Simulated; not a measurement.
## Collinear magnetic orders of TbIn3

A self-consistent run ends on one state, which hangs on the start. Several orders of TbIn3 are therefore started and their energies compared.

Calculated with an electronic-structure code; PBE with U = 6 eV on Tb f; plane-wave spin-polarised DFT, collinear, default PAW files, self-consistent single point.

In doubt: a part-filled 4f shell, where there is one, can sit in one of many states, so energies may not be the lowest and differences between runs may mislead.

**1. The starting structure**

Symmetry: Pm-3m, No. 221, cubic system. The conventional cell has a = 4.590 Å, b = 4.590 Å, c = 4.590 Å, α = 90.00°, β = 90.00°, γ = 90.00°. Nearest to Tb lie 12 In at 3.25 Å. Nearest to In lie 4 Tb at 3.25 Å and 8 In at 3.25 Å. Farther neighbours are not listed.

**2. Order 1, typed as ferro +**

The first start has every moment pointing the same way.

The input, input.yaml:

```yaml
crystal:
  lattice:
    - [4.5896, 0.0, 0.0]
    - [0.0, 4.5896, 0.0]
    - [0.0, 0.0, 4.5896]
  atoms:
    - { symbol: Tb, position: [0.0, 0.0, 0.0], spin: 6.0 }
    - { symbol: In, position: [0.0, 0.5, 0.5] }
    - { symbol: In, position: [0.5, 0.0, 0.5] }
    - { symbol: In, position: [0.5, 0.5, 0.0] }
magnetization:
  spin_polarized: true
kpoints:
  mp_grid: { grid: [10, 10, 10] }
hamiltonian:
  xc: pbe
  hubbard: { sites: [{ species: Tb, l: f, u_eff: 6.0 }] }
scf:
  occupations: { method: fermi_dirac, width: 0.15 }
checkpoint:
  write: ground.run
  compress: false
  write_wavefunctions: false
  write_every: 100000
```

The run is started by

```
$ dft run input.yaml --threads 2 --pin off --max-ram 5120MiB --backend cpu --events-out ev --progress --plain --runs-dir out
```

Numbers of over 12 decimals in the logs are rounded to 6 here.

The log of the run:

```text
Tb: projections on atomic orbitals take those of the free atom [Kr 4d10] 4f9 5s2 5p6 5d0 6s2, of charge +0.00 (hamiltonian.pseudopotentials.projection_atoms); the dataset's partial waves leave at most 4.5e-4 of an orbital's norm unspanned inside its sphere
In: projections on atomic orbitals take those of the free atom [Kr] 4d10 5s2 5p1, of charge +0.00 (hamiltonian.pseudopotentials.projection_atoms); the dataset's partial waves leave at most 3.8e-6 of an orbital's norm unspanned inside its sphere
band count auto-derived: 40 (N_el = 58.0; filled up to band 29; 39 by the electrons, moments and atoms)
Engine: dft, aarch64-unknown-linux-gnu
Pseudopotentials: kind: paw
Pseudopotential: Tb, paw, valence charge 19, recommended cutoff 420 eV (normal), Tb.paw
Pseudopotential: In, paw, valence charge 13, recommended cutoff 420 eV (normal), In.paw
Functional definition: PBE
  parameter kappa = 0.804
  parameter beta = 0.066725
  exchange = pbe_x(kappa = kappa, mu = beta*pi^2/3)
  correlation = pbe_c(beta = beta)
Crystal: 4 atoms, lattice volume = 96.677 Å³
Basis set: ecut = 420 eV, 1863 PW (Γ)
Bands: 40, of which v1, the nominal top of the filled ones, is band 29 counted from 1 (28 counted from 0)
Symmetry: 48 space group operations
Space group: Pm-3m (ITA 221), of the structure as read, at distance tolerance 4.6e-5 Å
Magnetic group: BNS 221.92 (UNI 1594), of the structure as read, at distance tolerance 4.6e-5 Å
k-points: 56 of 1000
Non-local potential: Tb, projectors of the file, l = 0: 3, l = 1: 2, l = 2: 2, l = 3: 3
Non-local potential: In, projectors of the file, l = 0: 2, l = 1: 2, l = 2: 2, l = 3: 2
PAW form: soft (Blöchl's): semilocal exchange-correlation on the pseudo side does not see the compensation charge
PAW one-centre angular grid: Tb, 590 points (default); XC on 64 Gauss nodes
PAW one-centre angular grid: In, 590 points (default); XC on 64 Gauss nodes
Initial density: superposition of atomic densities (chi_scale 0.1, normalization cell)
Initial wavefunctions: pseudopotential atomic-orbital guess
Functional: x = pbe(κ = 0.804, μ = 0.219515), c = pbe(β = 0.066725)
SCF iter   1: F=—  HF=-26738.082241 eV  |F-HF|=—  |Δ(HF+E_count)|=         —  Δρ=4.78e-2 (↑1.30e-2 ↓4.78e-2)  dr2=2.06e0  dr2_m=5.18e-1  M=6.065 μB ∫|m|=6.152 μB  β_m=0.30  ethr=3.10e-3  ⟨swp⟩=6.5  Hψ=18966  notcnv=0  defer=63
preconditioner: auto → Kerker (q_TF=auto, 2.506 Å⁻¹)  [metal: Δε(μ)=0.041 eV  Ē_g=13.688 eV  σ=0.150 eV  W_gap=0.07  n_scr=26 (ndim 8)  ℏωp=28.3 eV  f_vac=0.000  D(μ)=1.52/eV (n_scr^D=6)]
spin=Collinear: Kerker preconditioning applied to the charge; magnetization (m = ρ↑ − ρ↓) channel mixes plain (no charge-response kernel on spin).
SCF iter   2: F=—  HF=-26738.192041 eV  |F-HF|=—  |Δ(HF+E_count)|=   1.10e-1  Δρ=3.64e-2 (↑1.10e-2 ↓3.64e-2)  dr2=1.03e0  dr2_m=3.76e-1  M=6.109 μB ∫|m|=6.200 μB  β_m=0.65  ethr=3.10e-3  ⟨swp⟩=2.1  Hψ=6810  notcnv=1
SCF iter   3: F=—  HF=-26738.568803 eV  |F-HF|=—  |Δ(HF+E_count)|=   3.77e-1  Δρ=6.65e-3 (↑6.65e-3 ↓3.15e-3)  dr2=1.00e-1  dr2_m=4.52e-3  M=6.147 μB ∫|m|=6.253 μB  β_m=0.58  ethr=1.78e-3  ⟨swp⟩=2.7  Hψ=9333  notcnv=0
SCF iter   4: F=—  HF=-26738.515729 eV  |F-HF|=—  |Δ(HF+E_count)|=   5.31e-2  Δρ=2.67e-3 (↑1.94e-3 ↓2.67e-3)  dr2=1.68e-2  dr2_m=1.48e-3  M=6.145 μB ∫|m|=6.260 μB  β_m=0.79  ethr=1.73e-4  ⟨swp⟩=2.5  Hψ=9303  notcnv=0  defer=1
SCF iter   5: F=—  HF=-26738.525961 eV  |F-HF|=—  |Δ(HF+E_count)|=   1.02e-2  Δρ=9.44e-4 (↑8.65e-4 ↓9.44e-4)  dr2=4.96e-3  dr2_m=4.69e-5  M=6.139 μB ∫|m|=6.259 μB  β_m=0.90  ethr=2.89e-5  ⟨swp⟩=2.0  Hψ=6996  notcnv=0
SCF iter   6: F=—  HF=-26738.525261 eV  |F-HF|=—  |Δ(HF+E_count)|=   7.00e-4  Δρ=3.29e-4 (↑2.25e-4 ↓3.29e-4)  dr2=5.20e-4  dr2_m=4.49e-6  M=6.134 μB ∫|m|=6.258 μB  β_m=0.89  ethr=8.55e-6  ⟨swp⟩=2.0  Hψ=8086  notcnv=0
SCF iter   7: F=—  HF=-26738.525080 eV  |F-HF|=—  |Δ(HF+E_count)|=   1.81e-4  Δρ=1.19e-4 (↑9.79e-5 ↓1.19e-4)  dr2=5.76e-5  dr2_m=5.42e-6  M=6.134 μB ∫|m|=6.257 μB  β_m=0.94  ethr=8.96e-7  ⟨swp⟩=2.0  Hψ=7989  notcnv=0
Symmetry: 16 space group operations
k-points: 126 of 1000
Initial density: handed on by an earlier stage of this run
SCF iter   1: F=—  HF=-26738.531325 eV  |F-HF|=—  |Δ(HF+E_count)|=         —  Δρ=1.35e-2 (↑2.60e-4 ↓1.35e-2)  dr2=2.71e-2  dr2_m=4.10e-2  M=6.136 μB ∫|m|=6.256 μB  ethr=1.72e-6  ⟨swp⟩=9.0  Hψ=60391  notcnv=0  defer=127
iteration 1: the SCF starts in the orbital order of the open f shells that the search before it chose, by its bands or by converging an SCF in each of two, with that order's moments; no other order was found more than 0.2 meV higher (one found slightly lower counts as degenerate)
preconditioner: auto → Kerker (q_TF=auto, 2.506 Å⁻¹)  [metal: Δε(μ)=0.053 eV  Ē_g=14.585 eV  σ=0.150 eV  W_gap=0.09  n_scr=26 (ndim 8)  ℏωp=28.3 eV  f_vac=0.000  D(μ)=1.57/eV (n_scr^D=6)]
spin=Collinear: Kerker preconditioning applied to the charge; magnetization (m = ρ↑ − ρ↓) channel mixes plain (no charge-response kernel on spin).
SCF iter   2: F=—  HF=-26738.537684 eV  |F-HF|=—  |Δ(HF+E_count)|=   6.36e-3  Δρ=5.70e-4 (↑5.70e-4 ↓2.05e-4)  dr2=1.33e-4  dr2_m=7.44e-5  M=6.136 μB ∫|m|=6.257 μB  β_m=0.30  ethr=1.72e-6  ⟨swp⟩=3.2  Hψ=30115  notcnv=0
SCF iter   3: F=—  HF=-26738.537702 eV  |F-HF|=—  |Δ(HF+E_count)|=   1.79e-5  Δρ=4.15e-4 (↑4.15e-4 ↓1.37e-4)  dr2=7.41e-5  dr2_m=4.13e-5  M=6.136 μB ∫|m|=6.257 μB  β_m=0.61  ethr=2.29e-7  ⟨swp⟩=2.0  Hψ=11612  notcnv=0
SCF iter   4: F=—  HF=-26738.537743 eV  |F-HF|=—  |Δ(HF+E_count)|=   4.18e-5  Δρ=7.82e-5 (↑7.82e-5 ↓3.37e-5)  dr2=6.94e-6  dr2_m=1.24e-6  M=6.136 μB ∫|m|=6.257 μB  β_m=0.57  ethr=1.28e-7  ⟨swp⟩=2.0  Hψ=17193  notcnv=0
SCF iter   5: F=—  HF=-26738.537741 eV  |F-HF|=—  |Δ(HF+E_count)|=   2.16e-6  Δρ=1.59e-5 (↑1.59e-5 ↓1.29e-5)  dr2=1.51e-6  dr2_m=3.48e-8  M=6.137 μB ∫|m|=6.258 μB  β_m=0.78  ethr=1.20e-8  ⟨swp⟩=2.0  Hψ=17356  notcnv=0
SCF iter   6: F=-26738.537741 eV  HF=-26738.537741 eV  |F-HF|=2.54e-8  |Δ(HF+E_count)|=   1.76e-7  Δρ=3.96e-6 (↑3.96e-6 ↓3.44e-6)  dr2=6.26e-8  dr2_m=2.18e-9  M=6.137 μB ∫|m|=6.258 μB  ethr=1.72e-10  ⟨swp⟩=3.7  Hψ=43190  notcnv=0
SCF 1 converged in 6 iterations: F = -26738.537741 eV  dr2 = 6.26e-8
  greatest PAW one-centre occupation: 0.996 electrons in one spin orbital (limit 2), on the Tb atom at site 0 (counted from 0), in its partial waves of l = 0
SCF converged after 13 iterations (7 of them in the search for the orbital order of the open f shells)
Magnetization: 6.1366 μB (32.0683 up, 25.9317 down)
Absolute magnetization: 6.2561 μB (∫|ρ↑−ρ↓|, with the PAW one-centre terms)
Spin contamination: 0.0813 ħ² per cell (⟨S²⟩ above its minimum at these occupations)
Per-site moments (μB) at R_I (Å): [(6.113501, 1.338702), (-0.010477, 1.338702), (-0.012695, 1.338702), (-0.012695, 1.338702)]
Free energy (F): -26738.537741 eV
Harris-Foulkes:  -26738.537741 eV  (|F-HF|=2.54e-8)
Internal energy: -26738.415616 eV  (E = F + TS)
E sigma→0 (E₀):  -26738.476678 eV
Entropy (-TS):   -0.122125 eV (-30.531 meV/atom)
Fermi energy:    12.876347 eV
--- Per-component energies (eV) ---
  E_band       = -25.830574
  E_kinetic    = 1088.841363
  E_local      = -5689.675070  (includes V_loc(G=0)·N_el)
  E_nonlocal   = 1748.487054
  E_hartree    = 2268.239236
  E_xc         = -841.381052
  E_vxc        = -510.919734  (∫ρ·V_xc dr)
  E_hubbard    = 0.159501  (on-site DFT+U / exact-exchange correction)
  E_vhub       = -23.649241  (the Hubbard potential's part of the band-sum identity)
  E_paw        = -19168.784171  (= ΣΔE_a)
  E_vpaw       = -1175.388998  (= ΣTr[D̂ρ^β])
  E_aug_tail   = 0.000074  (compensation charges beyond the density's cutoff)
  E_ewald      = -6144.302551
  E_smearing   = -0.122125  (= −TS)
  E_closure    = 0.000000  (closes the sum)
  Σ components = -26738.537741   (vs F -26738.537741, Δ=0.00e0)
--- Band table (eV; the first three rows and the last of 252) ---
  k-point 0 ↑: bands = [... 25 lower, 4.0695, 5.0968, 9.8744, 9.9106, 11.3281, 11.3281, 11.3319, 14.5872, ... 7 higher]
  k-point 1 ↑: bands = [... 25 lower, 4.0698, 5.0982, 9.3449, 9.9488, 11.3277, 11.3357, 11.7357, 14.4647, ... 7 higher]
  k-point 2 ↑: bands = [... 25 lower, 4.0705, 5.1021, 8.3587, 10.1449, 11.3148, 11.3347, 12.3819, 14.2368, ... 7 higher]
  k-point 125 ↓: bands = [... 25 lower, 10.6774, 10.6774, 14.6049, 14.6049, 14.6354, 14.9872, 15.0871, 15.0871, ... 7 higher]
Occupation matrices written to <dir>
```

Wall time 74 s (2 threads of Arm Neoverse V1, shared host); peak memory 0.95 GiB; 2.4 min of CPU time.

In the SCF lines HF is the Harris–Foulkes energy and dr2 the Hartree energy of the density residual, in eV; the loop may stop once dr2 is under the threshold and the program's other checks hold. Hψ counts applications of the Hamiltonian.

Site moment by atom:

```
atom  site moment (μB)
 Tb1              6.11
 In2             -0.01
 In3             -0.01
 In4             -0.01
```

The run ends ferromagnetic, with moments up to 6.11 μB.

**3. Start 2: antiferro q=(0,1/2,1/2) +−**

Wavevectors q are in fractions of the reciprocal vectors of the first cell as typed.

Now an order with opposed moments, at the same cutoff and smearing.

To compare like with like, the orbital state of the lowest run so far is carried over.

This order needs a doubled cell of 8 atoms.

The input, input.yaml:

```yaml
crystal:
  lattice:
    - [4.5896, 0.0, 0.0]
    - [0.0, 9.1792, 0.0]
    - [0.0, 4.5896, 4.5896]
  atoms:
    - { symbol: Tb, position: [0.0, 0.0, 0.0], spin: 6.0 }
    - { symbol: Tb, position: [0.0, 0.5, 0.0], spin: -6.0 }
    - { symbol: In, position: [0.0, 0.0, 0.5] }
    - { symbol: In, position: [0.0, 0.5, 0.5] }
    - { symbol: In, position: [0.5, 0.75, 0.5] }
    - { symbol: In, position: [0.5, 0.25, 0.5] }
    - { symbol: In, position: [0.5, 0.25, 0.0] }
    - { symbol: In, position: [0.5, 0.75, 0.0] }
magnetization:
  spin_polarized: true
kpoints:
  mp_grid: { grid: [10, 5, 10] }
hamiltonian:
  xc: pbe
  hubbard:
    occupation_matrices:
      a0_more:
        matrix:
          - [0.9956, 0.0, 0.0, 0.0, 0.0, 0.0, 0.0]
          - [0.0, 0.9963, 0.0, 0.0, 0.0, 0.0006, 0.0]
          - [0.0, 0.0, 0.9958, 0.0, 0.0, 0.0, -0.0001]
          - [0.0, 0.0, 0.0, 0.9959, 0.0, 0.0, 0.0]
          - [0.0, 0.0, 0.0, 0.0, 0.9958, 0.0, 0.0]
          - [0.0, 0.0006, 0.0, 0.0, 0.0, 0.996, 0.0]
          - [0.0, 0.0, -0.0001, 0.0, 0.0, 0.0, 0.9957]
      a0_less:
        matrix:
          - [0.0025, 0.0, 0.0, 0.0002, 0.0, 0.0, 0.0]
          - [0.0, 0.6242, 0.0, 0.0, 0.0, 0.4812, 0.0]
          - [0.0, 0.0, 0.0045, 0.0, 0.0, 0.0, -0.0013]
          - [0.0002, 0.0, 0.0, 0.0053, 0.0, 0.0, 0.0]
          - [0.0, 0.0, 0.0, 0.0, 0.0027, 0.0, 0.0]
          - [0.0, 0.4812, 0.0, 0.0, 0.0, 0.3757, 0.0]
          - [0.0, 0.0, -0.0013, 0.0, 0.0, 0.0, 0.0034]
    sites:
      - { site: 0, l: f, u_eff: 6.0, starting_ns: [{ spin: up, occupation_matrix: a0_more }, { spin: down, occupation_matrix: a0_less }] }
      - { site: 1, l: f, u_eff: 6.0, starting_ns: [{ spin: up, occupation_matrix: a0_less }, { spin: down, occupation_matrix: a0_more }] }
scf:
  occupations: { method: fermi_dirac, width: 0.15 }
  lower_state_search: "off"
checkpoint:
  write: ground.run
  compress: false
  write_wavefunctions: false
  write_every: 100000
```

The log of the run:

```text
Warning: crystal.symmetry: narrowed to the stabiliser of the occupation matrices — unitary ops 16 → 8, anti-unitary 16 → 8; lowered by the specified shells (site 0, l: f), (site 1, l: f); largest admitted image defect 4.4e-16, smallest excluded 5.6e-5 — at a rounding scale rather than a splitting's, so precision (not physics) most likely lowered the group: (i) a fixed point transcribed at too few decimals — re-emit the block at full precision (to 7 decimals or more, rounded to nearest) from a symmetrised source (a converged report's `n_mat` / `n_mat_spinor`) (of a frozen-density pass: in the run whose state it reads); [rest of the remark cut]
[...]
band count auto-derived: 79, from the close of a first SCF at 77 (N_el = 116.0; filled up to band 58; 77 by the electrons, moments and atoms)
[...]
Crystal: 8 atoms, lattice volume = 193.355 Å³
Basis set: ecut = 420 eV, 3787 PW (Γ)
Bands: 77, of which v1, the nominal top of the filled ones, is band 58 counted from 1 (57 counted from 0)
Symmetry: 8 space group operations
k-points: 108 of 500
[...]
Starting moments: Σ|m| = 12 μB on 2 of 8 sites
[...]
SCF iter   1: F=—  HF=-53478.090063 eV  |F-HF|=—  |Δ(HF+E_count)|=         —  Δρ=4.09e-2 (↑4.09e-2 ↓4.09e-2)  dr2=5.46e0  dr2_m=1.36e0  M=0.000 μB ∫|m|=12.508 μB  β_m=1.00  ethr=3.10e-3  ⟨swp⟩=6.6  Hψ=32825  notcnv=0  defer=2
[...]
SCF iter   8: F=—  HF=-53477.084744 eV  |F-HF|=—  |Δ(HF+E_count)|=   1.02e-2  Δρ=1.62e-4 (↑1.62e-4 ↓1.62e-4)  dr2=3.28e-4  dr2_m=1.46e-6  M=0.000 μB ∫|m|=12.743 μB  β_m=0.30  ethr=6.74e-7  ⟨swp⟩=2.0  Hψ=14541  notcnv=0
[...]
spin-set hold released at iteration 8 (site moments contracting): the magnetisation degrees of freedom join the quasi-Newton model from the next iteration; the mixer history was flushed
SCF iter   9: F=—  HF=-53477.089991 eV  |F-HF|=—  |Δ(HF+E_count)|=   5.25e-3  Δρ=1.33e-4 (↑1.33e-4 ↓1.33e-4)  dr2=2.24e-4  dr2_m=1.14e-6  M=0.000 μB ∫|m|=12.741 μB  β_m=0.65  ethr=2.83e-7  ⟨swp⟩=2.0  Hψ=13898  notcnv=0
[...]
SCF iter  14: F=-53477.095354 eV  HF=-53477.095354 eV  |F-HF|=5.42e-9  |Δ(HF+E_count)|=   6.57e-8  Δρ=1.31e-6 (↑1.31e-6 ↓1.31e-6)  dr2=2.84e-8  dr2_m=5.78e-11  M=0.000 μB ∫|m|=12.736 μB  ethr=8.62e-11  ⟨swp⟩=3.1  Hψ=29559  notcnv=0
SCF 1, on 77 bands, converged in 14 iterations: F = -53477.095354 eV; the run's SCF on all bands comes behind
[...]
The result of the SCF on 77 bands, without forces or a stress, told ahead of the SCF on all bands, whose result is the run's:
SCF converged after 14 iterations
Magnetization: 0.0000 μB (58.0000 up, 58.0000 down)
Absolute magnetization: 12.7444 μB (∫|ρ↑−ρ↓|, with the PAW one-centre terms)
[...]
Per-site moments (μB) at R_I (Å): [(6.160376, 1.338702), (-6.160376, 1.338702), (1.0748249553453979e-15, 1.338702), (-1.0748249553453979e-15, 1.338702), (-1.497110504829832e-16, 1.338702), (1.4971105048298325e-16, 1.338702), (-4.5711014714682295e-17, 1.338702), (3.3898748267629747e-17, 1.338702)]
Free energy (F): -53477.095354 eV
[...]
Internal energy: -53476.851784 eV  (E = F + TS)
E sigma→0 (E₀):  -53476.973569 eV
Entropy (-TS):   -0.243570 eV (-30.446 meV/atom)
Fermi energy:    12.873454 eV
[...]
--- Specified on-site occupations, and those of the state reported ---
  electrons in the specified blocks: 15.9788 specified, 15.9785 found
  site 1 (l=f) ↑: largest change of an orbital's occupation 0.0003; electrons 1.0183 specified, 1.0179 found; spectral distance 0.0002
  site 0 (l=f) ↓: largest change of an orbital's occupation 0.0003; electrons 1.0183 specified, 1.0179 found; spectral distance 0.0002
[...]
--- Band table (eV; the first three rows and the last of 216) ---
  k-point 0 ↑: bands = [... 54 lower, 11.3413, 11.3431, 12.4094, 12.4094, 14.0561, 14.5153, 14.5153, 14.6367, ... 15 higher]
  k-point 1 ↑: bands = [... 54 lower, 11.3519, 11.7693, 12.2485, 12.5098, 14.0230, 14.4110, 14.5261, 14.6562, ... 15 higher]
  k-point 2 ↑: bands = [... 54 lower, 11.3655, 11.9194, 12.4375, 12.8058, 13.8374, 13.9458, 14.1232, 14.3972, ... 15 higher]
  k-point 107 ↓: bands = [... 54 lower, 11.6322, 11.6696, 11.6866, 11.9315, 12.8003, 13.9245, 13.9312, 14.6098, ... 15 higher]
Bands: 79, of which v1, the nominal top of the filled ones, is band 58 counted from 1 (57 counted from 0)
[...]
Starting moments: Σ|m| = 12 μB on 2 of 8 sites; this step starts from the density that it was given
iter 1 solved again at ethr=1.64e-8 eV; its pass at ethr=3.10e-3 eV (dr2=1.91e-5 eV) is discarded
[...]
SCF iter   2: F=-53477.095354 eV  HF=-53477.095354 eV  |F-HF|=1.56e-9  |Δ(HF+E_count)|=   2.90e-9  Δρ=1.16e-6 (↑1.16e-6 ↓1.16e-6)  dr2=1.98e-8  dr2_m=5.45e-11  M=0.000 μB ∫|m|=12.736 μB  ethr=2.49e-11  ⟨swp⟩=7.3  Hψ=32427  notcnv=0
SCF 2 converged in 2 iterations: F = -53477.095354 eV  dr2 = 1.98e-8
SCF converged after 16 iterations (14 of them on 77 bands)
Magnetization: 0.0000 μB (58.0000 up, 58.0000 down)
Absolute magnetization: 12.7444 μB (∫|ρ↑−ρ↓|, with the PAW one-centre terms)
[...]
Per-site moments (μB) at R_I (Å): [(6.160375, 1.338702), (-6.160375, 1.338702), (9.956273052109143e-16, 1.338702), (-9.956273052109143e-16, 1.338702), (-1.143203595459282e-16, 1.338702), (1.143203595459279e-16, 1.338702), (-1.3525298363683537e-16, 1.338702), (1.234407117868028e-16, 1.338702)]
Free energy (F): -53477.095354 eV
[...]
Internal energy: -53476.851784 eV  (E = F + TS)
E sigma→0 (E₀):  -53476.973569 eV
Entropy (-TS):   -0.243570 eV (-30.446 meV/atom)
Fermi energy:    12.873459 eV
[...]
--- Specified on-site occupations, and those of the state reported ---
  electrons in the specified blocks: 15.9788 specified, 15.9785 found
[...]
--- Band table (eV; the first three rows and the last of 216) ---
  k-point 0 ↑: bands = [... 54 lower, 11.3413, 11.3431, 12.4094, 12.4094, 14.0561, 14.5153, 14.5153, 14.6367, ... 17 higher]
  k-point 1 ↑: bands = [... 54 lower, 11.3519, 11.7693, 12.2485, 12.5098, 14.0230, 14.4110, 14.5262, 14.6563, ... 17 higher]
  k-point 2 ↑: bands = [... 54 lower, 11.3655, 11.9195, 12.4375, 12.8058, 13.8374, 13.9458, 14.1232, 14.3972, ... 17 higher]
  k-point 107 ↓: bands = [... 54 lower, 11.6322, 11.6697, 11.6866, 11.9315, 12.8003, 13.9245, 13.9312, 14.6099, ... 17 higher]
Occupation matrices written to <dir>
```

It took 2.7 min on 2 threads; peak memory 2.5 GiB; 5.3 min of CPU time.

Site moment by atom:

```
atom  site moment (μB)
 Tb1              6.16
 Tb2             -6.16
 In3              0.00
 In4              0.00
 In5              0.00
 In6              0.00
 In7              0.00
 In8              0.00
```

The run ends antiferromagnetic, with moments up to 6.16 μB, 2.48 meV an atom below the first run in free energy.

[end of part 1 of 2]

[Logs and program files are shortened in this print: banners, set-up blocks, solver, clock and traceback lines can be left out without a mark of their own.]

[Logs are printed without paths, hosts, clocks, repeated set-up lines and the standing remarks that a program may print on its own settings, such as how far it seeks lower states.]

[Hosts, paths, dates, database ids (printed as entryN), source tags and the programs' standing remarks are cut or masked in the printed files.]

[Where a cell is said to come from a database of computed structures, the database is the Materials Project.]
